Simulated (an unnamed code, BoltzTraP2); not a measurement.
# Band extrema and thermoelectric coefficients of BaO, part 2 of 3

Aim: where do the bands of BaO have their extrema, how heavy are electrons and holes, and what Seebeck coefficient follows?

unnamed code; DFT LDA, scalar-relativistic, plane waves, PAW.

So far, gap on the ground-state mesh (eV): step 2 (a first look on a coarse mesh) 2.40; step 3 (relaxing cell and atoms, k-mesh 9×9×4, smearing width 0.02 eV) 2.41. The relaxed cell has a = 3.703, c = 6.472 Å (conventional setting).

### Step 5. Tight relaxation

The runs that follow take small differences, which need a base closer to rest than an ordinary relaxation gives.

Input file input.yaml:

```yaml
crystal:
  lattice:
    - [3.703490949, 2.799e-07, 0.0]
    - [-1.8517457169, 3.2073171045, 0.0]
    - [0.0, 0.0, 6.4721993917]
  atoms:
    - { symbol: Ba, position: [0.3333333333, 0.6666666667, 0.25] }
    - { symbol: Ba, position: [0.6666666667, 0.3333333333, 0.75] }
    - { symbol: O, position: [0.0, 0.0, 0.5] }
    - { symbol: O, position: [0.0, 0.0, 0.0] }
kpoints:
  mp_grid: { grid: [9, 9, 4] }
hamiltonian:
  xc: lda
scf:
  occupations: { method: fixed }
output:
  forces: true
  stress: true
  eigenvalues: true
  write_density: true
  write_potential: true
  elf: true
  volumetric_format: npy
relax:
  adjacent_minimum: "off"
  f_tol: 0.001
  max_steps: 60
  cell: { stress_tol: 0.01 }
```

Started as:

```sh
$ dft run input.yaml --threads 2 --pin off --max-ram 5120MiB --backend cpu --events-out ev --progress --plain --runs-dir out
```

Numbers of over 12 decimals in the logs are rounded to 6 here.

The program printed:

```text
[...]
Crystal: 4 atoms, lattice volume = 76.879 Å³
Basis set: ecut = 420 eV, 1521 PW (Γ)
Bands: 20, of which v1, the nominal top of the filled ones, is band 16 counted from 1 (15 counted from 0)
Symmetry: 24 space group operations
[...]
k-points: 36 of 324
[...]
SCF iter   1: F=—  HF=-12675.266242 eV  |F-HF|=—  |Δ(HF+E_count)|=         —  Δρ=1.27e-2  dr2=1.23e-1  ethr=1.77e-3  ⟨swp⟩=4.1  Hψ=3442  notcnv=0  defer=58
[...]
SCF iter   6: F=-12675.239629 eV  HF=-12675.239629 eV  |F-HF|=1.47e-10  |Δ(HF+E_count)|=   3.08e-7  Δρ=6.13e-6  dr2=2.66e-8  ethr=3.13e-10  ⟨swp⟩=11.4  Hψ=6358  notcnv=0
SCF 1 converged in 6 iterations: F = -12675.239629 eV  dr2 = 2.66e-8
[...]
relax step   1: F+E_penalty+E_count = -12675.23962916 eV  Δ(F+E_penalty+E_count) = +0.000e0 eV  max|allowed force component| = 3.650e-18 eV/Å  Δτ_max = 0.0000 Å  P = -0.015 GPa  Ω = 76.879 Å³  (6 SCF iters, dr2 threshold 1.00e-7 eV, accepted)
Crystal: 4 atoms, lattice volume = 76.840 Å³
Basis set: ecut = 420 eV, 1497 PW (Γ)
[...]
SCF iter   5: F=-12675.239731 eV  HF=-12675.239731 eV  |F-HF|=9.09e-12  |Δ(HF+E_count)|=  1.76e-10  Δρ=1.49e-7  dr2=1.18e-11  ethr=2.12e-12  ⟨swp⟩=7.9  Hψ=4740  notcnv=0
SCF 2 converged in 5 iterations: F = -12675.239731 eV  dr2 = 1.18e-11
relax step   2: F+E_penalty+E_count = -12675.23973118 eV  Δ(F+E_penalty+E_count) = -1.020e-4 eV  max|allowed force component| = 4.481e-18 eV/Å  Δτ_max = 0.0000 Å  P = +0.029 GPa  Ω = 76.840 Å³  energy of the carried Pulay correction = +1.039e-4 eV  (5 SCF iters, dr2 threshold 6.78e-10 eV, rejected (line search))
Crystal: 4 atoms, lattice volume = 76.866 Å³
[...]
SCF iter   6: F=-12675.239664 eV  HF=-12675.239664 eV  |F-HF|=3.64e-12  |Δ(HF+E_count)|=  7.28e-12  Δρ=1.70e-8  dr2=1.40e-13  ethr=1.00e-12  ⟨swp⟩=6.5  Hψ=4022  notcnv=0
SCF 3 converged in 6 iterations: F = -12675.239664 eV  dr2 = 1.40e-13
relax step   3: F+E_penalty+E_count = -12675.23966419 eV  Δ(F+E_penalty+E_count) = -3.503e-5 eV  max|allowed force component| = 2.819e-18 eV/Å  Δτ_max = 0.0000 Å  P = -0.000 GPa  Ω = 76.866 Å³  energy of the carried Pulay correction = +3.437e-5 eV  (6 SCF iters, accepted)
[...]
SCF iter   6: F=-12675.239625 eV  HF=-12675.239625 eV  |F-HF|=1.82e-12  |Δ(HF+E_count)|=    0.00e0  Δρ=1.93e-8  dr2=1.91e-13  ethr=1.00e-12  ⟨swp⟩=8.4  Hψ=4155  notcnv=0
SCF 4 converged in 6 iterations: F = -12675.239625 eV  dr2 = 1.91e-13
relax step   4: F+E_penalty+E_count = -12675.23962474 eV  Δ(F+E_penalty+E_count) = +3.945e-5 eV  max|allowed force component| = 2.963e-18 eV/Å  Δτ_max = 0.0000 Å  P = -0.001 GPa  Ω = 76.866 Å³  stress off target by 1.01e-3 GPa  SCF on the basis re-selected at this cell (its energy is not comparable with the rows above)  (6 SCF iters)
[...]
SCF converged after 6 iterations
Free energy (F): -12675.239625 eV
[...]
Internal energy: -12675.239625 eV  (E = F + TS)
E sigma→0 (E₀):  -12675.239625 eV
Fermi energy:    9.479613 eV
[...]
--- Stress (GPa, compression-positive) ---
       -0.000908       0.000000       0.000000
        0.000000      -0.000908       0.000000
        0.000000       0.000000      -0.001012
  P = ⅓ Tr σ = -0.0009 GPa (-0.009 kbar)
--- Band table (eV; the first three rows and the last of 36) ---
  k-point 0: bands = [... 12 lower, 8.3474, 8.3813, 8.3813, 9.4056, 12.8570, 13.2437, 13.6133, 14.8208]
  k-point 1: bands = [... 12 lower, 8.3346, 8.3586, 8.3586, 8.9415, 13.2951, 13.3559, 13.9507, 15.0893]
  k-point 2: bands = [... 12 lower, 8.3289, 8.3289, 8.3289, 8.3289, 13.5423, 13.5423, 15.3282, 15.3282]
  k-point 35: bands = [... 12 lower, 8.5320, 8.5320, 9.4796, 9.4796, 14.2822, 14.2822, 14.9336, 14.9336]
--- Relaxed structure (3 steps of the walk, 2 accepted, 1 SCFs on fresh bases) ---
[...]
cell:  # Å, volume = 76.8656 Å³
    - [3.703211, 2.7987855681840227e-7, 0.0]
    - [-1.851606, 3.207075, 0.0]
    - [0.0, 0.0, 6.472092]
  atoms:
    - { symbol: Ba, position: [0.333333, 0.666667, 0.250000] }
    - { symbol: Ba, position: [0.666667, 0.333333, 0.750000] }
    - { symbol: O, position: [0, 0, 0.500000] }
    - { symbol: O, position: [0, 0, 0] }
```

The job ended after 6.3 s (2 threads of Arm Neoverse V2, shared host; peak memory 0.35 GiB; 12 s of CPU time).

Little changed from the start: no atom moved by 0.005 Å and no cell edge by 0.1 %.

Numbers from this step:

- pressure: -9.43e-4 GPa

Electrostatic potential energy in the ac plane at fractional y = 0.000, with atoms of O within 0.2 Å of it. With pseudopotentials it is smooth inside the atoms' cores, unlike the true potential.

Values in eV, 24 rows by 14 columns, each cell a mean:
```
-29 -26  -9  13  14  13  12  12  12  13  14   8 -14 -27
-19 -11   5  13  13  12  10  10  11  12  13  12   1 -14
  7  10  13  13  11   9   8   7   8  10  12  13  12   9
 14  14  13  11   9   6   3   3   4   7  10  12  13  14
 14  14  12  10   7   3  -1  -2   0   4   8  11  13  14
 14  13  12   9   6   1  -3  -5  -2   3   7  10  12  14
 14  13  12  10   7   2  -2  -3  -1   3   7  11  13  14
 14  14  13  11   8   5   2   1   3   6   9  12  13  14
 11  12  13  13  11   9   7   6   7   9  11  13  13  12
-11  -4   9  13  13  11  10   9  10  11  13  13   6  -6
-28 -24  -5  13  14  13  12  11  12  13  14  10 -11 -26
-30 -29 -14  12  14  13  12  12  13  14  14   6 -19 -29
-30 -27 -10  13  14  13  12  12  12  13  14   8 -15 -29
-18 -11   6  13  13  12  10  10  11  12  13  12   2 -13
  7  10  13  13  11   9   8   7   8  10  12  13  13   9
 14  14  13  12   9   6   4   3   4   7  10  12  14  14
 14  14  12  10   7   3  -1  -2   0   4   8  11  13  14
 14  13  12   9   6   1  -3  -5  -2   3   7  10  12  13
 14  13  12  10   7   2  -2  -3  -1   3   7  11  13  13
 14  14  13  11   9   5   2   1   3   6   9  12  13  14
 12  13  13  12  11   8   7   6   7   9  11  13  13  13
-12  -5   9  13  13  11  10   9  10  12  13  13   6  -7
-29 -24  -6  13  14  13  12  11  12  13  14  10 -11 -26
-30 -29 -14  12  14  13  12  12  13  14  14   6 -19 -29
```
Columns run along a (3.7 Å; values clipped at the 3rd and 97th percentile), rows up along c (6.5 Å). Atoms in or near the plane, at fractional coordinates: O at (0.00, 0.50), O at (0.00, 0.00).

Valence density in the ac plane at fractional y = 0.000, with atoms of O within 0.2 Å of it. It is the smooth field of the valence electrons, not physical close to the nuclei.

Values in e/Å³, 24 rows by 14 columns, each cell a mean:
```
6.0 4.4 1.9 0.6 0.2 0.1 0.1 0.1 0.1 0.1 0.3 0.9 2.5 4.9
3.0 2.2 1.0 0.4 0.2 0.1 0.1 0.1 0.1 0.1 0.2 0.5 1.3 2.4
1.0 0.7 0.5 0.2 0.2 0.2 0.2 0.2 0.2 0.2 0.2 0.3 0.5 0.8
0.3 0.3 0.2 0.2 0.2 0.3 0.3 0.4 0.3 0.2 0.2 0.2 0.2 0.3
0.1 0.1 0.1 0.1 0.2 0.3 0.5 0.5 0.4 0.3 0.2 0.1 0.1 0.1
0.1 0.1 0.1 0.1 0.2 0.4 0.6 0.6 0.5 0.4 0.2 0.1 0.1 0.1
0.1 0.1 0.1 0.1 0.2 0.4 0.5 0.6 0.5 0.3 0.2 0.1 0.1 0.1
0.2 0.2 0.2 0.2 0.2 0.3 0.4 0.4 0.4 0.3 0.2 0.1 0.2 0.2
0.7 0.6 0.4 0.2 0.2 0.2 0.2 0.2 0.2 0.2 0.2 0.3 0.4 0.6
2.2 1.6 0.8 0.3 0.2 0.1 0.1 0.1 0.1 0.1 0.2 0.5 1.0 1.8
5.3 3.8 1.7 0.5 0.2 0.1 0.1 0.1 0.1 0.1 0.3 0.8 2.2 4.3
7.2 5.4 2.4 0.7 0.3 0.1 0.1 0.1 0.1 0.1 0.3 1.0 3.1 6.0
6.2 4.5 2.0 0.6 0.2 0.1 0.1 0.1 0.1 0.1 0.3 0.9 2.6 5.1
2.9 2.1 1.0 0.4 0.2 0.1 0.1 0.1 0.1 0.1 0.2 0.5 1.2 2.3
0.9 0.7 0.4 0.2 0.2 0.2 0.2 0.2 0.2 0.2 0.2 0.3 0.5 0.8
0.3 0.3 0.2 0.2 0.2 0.2 0.3 0.3 0.3 0.2 0.2 0.2 0.2 0.3
0.1 0.1 0.1 0.1 0.2 0.4 0.5 0.5 0.5 0.3 0.2 0.1 0.1 0.1
0.1 0.1 0.1 0.1 0.2 0.4 0.6 0.6 0.5 0.4 0.2 0.1 0.1 0.1
0.1 0.1 0.1 0.1 0.2 0.4 0.5 0.6 0.5 0.3 0.2 0.1 0.1 0.1
0.2 0.2 0.2 0.2 0.2 0.3 0.4 0.4 0.3 0.2 0.2 0.2 0.2 0.2
0.6 0.5 0.3 0.2 0.2 0.2 0.2 0.2 0.2 0.2 0.2 0.2 0.4 0.5
2.3 1.6 0.8 0.3 0.2 0.1 0.1 0.1 0.1 0.1 0.2 0.5 1.0 1.8
5.4 3.9 1.7 0.5 0.2 0.1 0.1 0.1 0.1 0.1 0.3 0.8 2.2 4.4
7.2 5.4 2.4 0.7 0.3 0.1 0.1 0.1 0.1 0.1 0.3 1.0 3.1 6.0
```
Columns run along a (3.7 Å), rows up along c (6.5 Å). Atoms in or near the plane, at fractional coordinates: O at (0.00, 0.50), O at (0.00, 0.00).

ELF in the ac plane at fractional y = 0.000, with atoms of O within 0.2 Å of it. It is the smooth field of the valence electrons, not physical close to the nuclei.

Ten even steps from '0' (0.03) to '9' (0.87), each cell a mean:
```
68974100015897
89862000013799
88631133211478
54211477631135
21003699852001
00014899973000
10003799962001
43102588741024
87521244311368
99852011102689
78974100014898
36985100026986
57984100025897
99862001013799
88621134211478
65311467631135
11003799862001
00014899973000
10003799962000
54201478741124
87521245311367
99852011102689
68974100015898
36985100026986
```
Columns run along a (3.7 Å), rows up along c (6.5 Å). Atoms in or near the plane, at fractional coordinates: O at (0.00, 0.50), O at (0.00, 0.00).

### Step 6. Band mesh and path

Transport needs the bands over the whole zone. They are solved at fixed density on 18×18×10 points, with empty bands.

Input file input.yaml:

```yaml
crystal:
  lattice:
    - [3.7032111223, 2.799e-07, 0.0]
    - [-1.8516058035, 3.2070747675, 0.0]
    - [0.0, 0.0, 6.4720917579]
  atoms:
    - { symbol: Ba, position: [0.3333333333, 0.6666666667, 0.25] }
    - { symbol: Ba, position: [0.6666666667, 0.3333333333, 0.75] }
    - { symbol: O, position: [0.0, 0.0, 0.5] }
    - { symbol: O, position: [0.0, 0.0, 0.0] }
kpoints:
  mp_grid: { grid: [9, 9, 4] }
  band_path:
    path:
      - [[0.0, 0.0, 0.0], [0.5, 0.0, 0.0], [0.33333333, 0.33333333, 0.0], [0.0, 0.0, 0.0], [0.0, 0.0, 0.5], [0.5, 0.0, 0.5], [0.33333333, 0.33333333, 0.5], [0.0, 0.0, 0.5]]
      - [[0.5, 0.0, 0.5], [0.5, 0.0, 0.0]]
      - [[0.33333333, 0.33333333, 0.5], [0.33333333, 0.33333333, 0.0]]
    npoints: 8
hamiltonian:
  xc: lda
scf:
  occupations: { method: gaussian, width: 0.01 }
  n_extra_bands: 10
output:
  eigenvalues: true
  boltztrap: { nscf_kmesh: [18, 18, 10] }
checkpoint:
  read: start.run
  write: ck
  compress: false
  write_wavefunctions: false
  write_every: 100000
```

The program printed:

```text
[...]
Crystal: 4 atoms, lattice volume = 76.866 Å³
Basis set: ecut = 420 eV, 1521 PW (Γ)
Bands: 26, of which v1, the nominal top of the filled ones, is band 16 counted from 1 (15 counted from 0)
Symmetry: 24 space group operations
[...]
k-points: 36 of 324
[...]
SCF iter   7: F=-12675.239625 eV  HF=-12675.239625 eV  |F-HF|=5.46e-12  |Δ(HF+E_count)|=  3.64e-12  Δρ=7.35e-8  dr2=3.06e-12  ethr=1.00e-12  ⟨swp⟩=1.0  Hψ=2016  notcnv=0
SCF 1 converged in 7 iterations: F = -12675.239625 eV  dr2 = 3.06e-12
[...]
NSCF: frozen V_eff on 75 k-points
[...]
SCF converged after 7 iterations
Free energy (F): -12675.239625 eV
[...]
Internal energy: -12675.239625 eV  (E = F + TS)
E sigma→0 (E₀):  -12675.239625 eV
Fermi energy:    10.686224 eV
[...]
--- Band table (eV; the first three rows and the last of 36) ---
  k-point 0: bands = [... 12 lower, 8.3474, 8.3813, 8.3813, 9.4056, 12.8570, 13.2437, 13.6133, 14.8208, ... 6 higher]
  k-point 1: bands = [... 12 lower, 8.3346, 8.3586, 8.3586, 8.9415, 13.2951, 13.3559, 13.9507, 15.0893, ... 6 higher]
  k-point 2: bands = [... 12 lower, 8.3289, 8.3289, 8.3289, 8.3289, 13.5423, 13.5423, 15.3282, 15.3282, ... 6 higher]
  k-point 35: bands = [... 12 lower, 8.5320, 8.5320, 9.4796, 9.4796, 14.2822, 14.2822, 14.9336, 14.9336, ... 6 higher]
```

It took 12 s on 2 threads; peak memory 0.43 GiB.

The electronic bands at the labelled points (eV, zero at the Fermi level of the run; v1 is the highest filled band, c1 the lowest empty one):

| point | v4 | v3 | v2 | v1 | c1 | c2 | c3 | c4 |
| --- | --- | --- | --- | --- | --- | --- | --- | --- |
| Γ | -2.34 | -2.31 | -2.31 | -1.28 | 2.17 | 2.56 | 2.93 | 4.13 |
| halfway | -2.33 | -2.27 | -1.87 | -1.48 | 1.64 | 3.56 | 4.22 | 4.94 |
| M | -2.51 | -1.84 | -1.47 | -1.23 | 1.16 | 3.68 | 4.01 | 6.21 |
| halfway | -2.42 | -1.88 | -1.67 | -1.56 | 1.83 | 3.76 | 4.18 | 6.01 |
| K | -2.11 | -2.07 | -2.07 | -2.05 | 3.05 | 3.05 | 5.30 | 5.44 |
| halfway | -2.70 | -2.02 | -1.76 | -1.67 | 1.91 | 3.54 | 4.16 | 5.19 |
| Γ | -2.34 | -2.31 | -2.31 | -1.28 | 2.17 | 2.56 | 2.93 | 4.13 |
| halfway | -2.35 | -2.33 | -2.33 | -1.75 | 2.61 | 2.67 | 3.27 | 4.40 |
| A | -2.36 | -2.36 | -2.36 | -2.36 | 2.86 | 2.86 | 4.64 | 4.64 |
| halfway | -2.23 | -2.23 | -2.07 | -2.07 | 2.56 | 2.56 | 4.39 | 4.39 |
| L | -2.35 | -2.35 | -2.17 | -2.17 | 2.58 | 2.58 | 4.45 | 4.45 |
| halfway | -2.30 | -2.30 | -1.48 | -1.48 | 2.90 | 2.90 | 4.53 | 4.53 |
| H | -2.15 | -2.15 | -1.21 | -1.21 | 3.60 | 3.60 | 4.25 | 4.25 |
| halfway | -2.25 | -2.25 | -1.81 | -1.81 | 2.56 | 2.56 | 4.33 | 4.33 |
| A | -2.36 | -2.36 | -2.36 | -2.36 | 2.86 | 2.86 | 4.64 | 4.64 |
| jump to L | -2.35 | -2.35 | -2.17 | -2.17 | 2.58 | 2.58 | 4.45 | 4.45 |
| halfway | -2.55 | -2.07 | -1.68 | -1.58 | 1.62 | 3.44 | 4.01 | 5.38 |
| M | -2.51 | -1.84 | -1.47 | -1.23 | 1.16 | 3.68 | 4.01 | 6.21 |
| jump to H | -2.15 | -2.15 | -1.21 | -1.21 | 3.60 | 3.60 | 4.25 | 4.25 |
| halfway | -2.14 | -2.10 | -1.48 | -1.48 | 3.25 | 3.25 | 4.82 | 4.82 |
| K | -2.11 | -2.07 | -2.07 | -2.05 | 3.05 | 3.05 | 5.30 | 5.44 |

The path shows an indirect gap of 2.37 eV (valence top at H, conduction bottom at M). The least direct gap is 2.39 eV.

### Step 7. Effective masses

Central differences along 13 directions give the curvature at each extremum. Two step lengths are used, which the caption names.

input.yaml, the sections that differ from step 6:

```yaml
kpoints:
  mp_grid: { grid: [9, 9, 4] }
output:
  eigenvalues: true
  eigenstates:
    kpoints:
      - [0.0, -0.5, 0.0]
      - [0.004715075, -0.502357538, 0.0]
      - [0.0, -0.495916626, 0.0]
      - [0.0, -0.5, 0.008240523]
      - [0.003334062, -0.498779649, 0.0]
      - [0.003334061, -0.504554413, 0.0]
      - [0.003334061, -0.501667031, 0.00582693]
      - [0.003334061, -0.501667031, -0.00582693]
      [... 151 more points cut here ...]
# crystal, hamiltonian, scf, checkpoint: as in step 6
```

The program printed:

```text
[...]
Crystal: 4 atoms, lattice volume = 76.866 Å³
Basis set: ecut = 420 eV, 1521 PW (Γ)
Bands: 26, of which v1, the nominal top of the filled ones, is band 16 counted from 1 (15 counted from 0)
Symmetry: 24 space group operations
[...]
k-points: 36 of 324
[...]
SCF iter   7: F=-12675.239625 eV  HF=-12675.239625 eV  |F-HF|=5.46e-12  |Δ(HF+E_count)|=  3.64e-12  Δρ=7.35e-8  dr2=3.06e-12  ethr=1.00e-12  ⟨swp⟩=1.0  Hψ=2016  notcnv=0
SCF 1 converged in 7 iterations: F = -12675.239625 eV  dr2 = 3.06e-12
[...]
SCF converged after 7 iterations
Free energy (F): -12675.239625 eV
[...]
Internal energy: -12675.239625 eV  (E = F + TS)
E sigma→0 (E₀):  -12675.239625 eV
Fermi energy:    10.686224 eV
[...]
--- Band table (eV; the first three rows and the last of 36) ---
  k-point 0: bands = [... 12 lower, 8.3474, 8.3813, 8.3813, 9.4056, 12.8570, 13.2437, 13.6133, 14.8208, ... 6 higher]
  k-point 1: bands = [... 12 lower, 8.3346, 8.3586, 8.3586, 8.9415, 13.2951, 13.3559, 13.9507, 15.0893, ... 6 higher]
  k-point 2: bands = [... 12 lower, 8.3289, 8.3289, 8.3289, 8.3289, 13.5423, 13.5423, 15.3282, 15.3282, ... 6 higher]
  k-point 35: bands = [... 12 lower, 8.5320, 8.5320, 9.4796, 9.4796, 14.2822, 14.2822, 14.9336, 14.9336, ... 6 higher]
```

Elapsed: 9 s, on 2 threads; peak memory 0.39 GiB.

This step gave:

| Item | Value |
| --- | --- |
| gap | 2.365 eV |
| least direct gap at the extrema | 2.386 eV |

Principal masses from central differences at 0.008 and 0.03 1/Å; none where several bands meet, where no mass tensor could be fitted or where the gap at the point is too small for a parabola. Band extrema:

| band | point | k1 | k2 | k3 | valleys in the zone | degeneracy | E - E_VBM (eV) | direct gap there (eV) | m1 (m_e) | m2 (m_e) | m3 (m_e) | DOS mass of one valley (m_e) | conductivity mass (m_e) | non-parabolicity (1/eV) |
| --- | --- | --- | --- | --- | --- | --- | --- | --- | --- | --- | --- | --- | --- | --- |
| conduction | M | 0 | -0.5 | 0 | 3 | 1 | 2.365 | 2.386 | 0.414 | 0.43 | 0.905 | 0.544 | 0.513 | - |
| valence | H | 0.3333 | 0.3333 | -0.5 | 2 | 2 | 0 | 4.803 | - | - | - | - | - | - |
| valence | M | 0 | -0.5 | 0 | 3 | 1 | -0.0207 | 2.386 | 0.572 | 0.833 | 2.06 | 0.993 | 0.873 | - |

Cartesian directions of the cell. Directional masses, by row:

| band | point | branch from the edge | offset from the edge (eV) | m along 100 (m_e) | m along 010 (m_e) | m along 001 (m_e) | m along 110 (m_e) | m along 101 (m_e) | m along 011 (m_e) | m along 111 (m_e) |
| --- | --- | --- | --- | --- | --- | --- | --- | --- | --- | --- |
| conduction | M | 1 | 0 | 0.414 | 0.906 | 0.431 | 0.567 | 0.422 | 0.583 | 0.513 |
| valence | H | 1 | 0 | 1.27 | 1.27 | 0.793 | 1.27 | 2.01 | 2 | 2.21 |
| valence | H | 2 | 0 | 1.27 | 1.27 | 0.793 | 1.27 | 0.65 | 0.649 | 0.699 |
| valence | M | 1 | 0 | 0.838 | 2.09 | 0.57 | 1.16 | 0.679 | 0.896 | 0.877 |

Band alignment, in eV, zero at the valence-band maximum:

|  | energy (eV) |
| --- | --- |
| conduction M | 2.37 |
| valence H | 0.00 |
| valence H | 0.00 |
| valence M | -0.02 |

The refined gap is 2.365 eV, 48 meV under the value on the ground-state mesh, which misses an extremum. Spin–orbit coupling is left out, and with these heavy atoms it can move the edges and change the masses.

[end of part 2 of 3]

[Launcher and loader lines and one remark on files are left out of these logs.]

[Logs are printed without paths, hosts, clocks, repeated set-up lines and the standing remarks that a program may print on its own settings, such as how far it seeks lower states.]

[Hosts, paths, dates, database ids (printed as entryN), source tags and the programs' standing remarks are cut or masked in the printed files.]
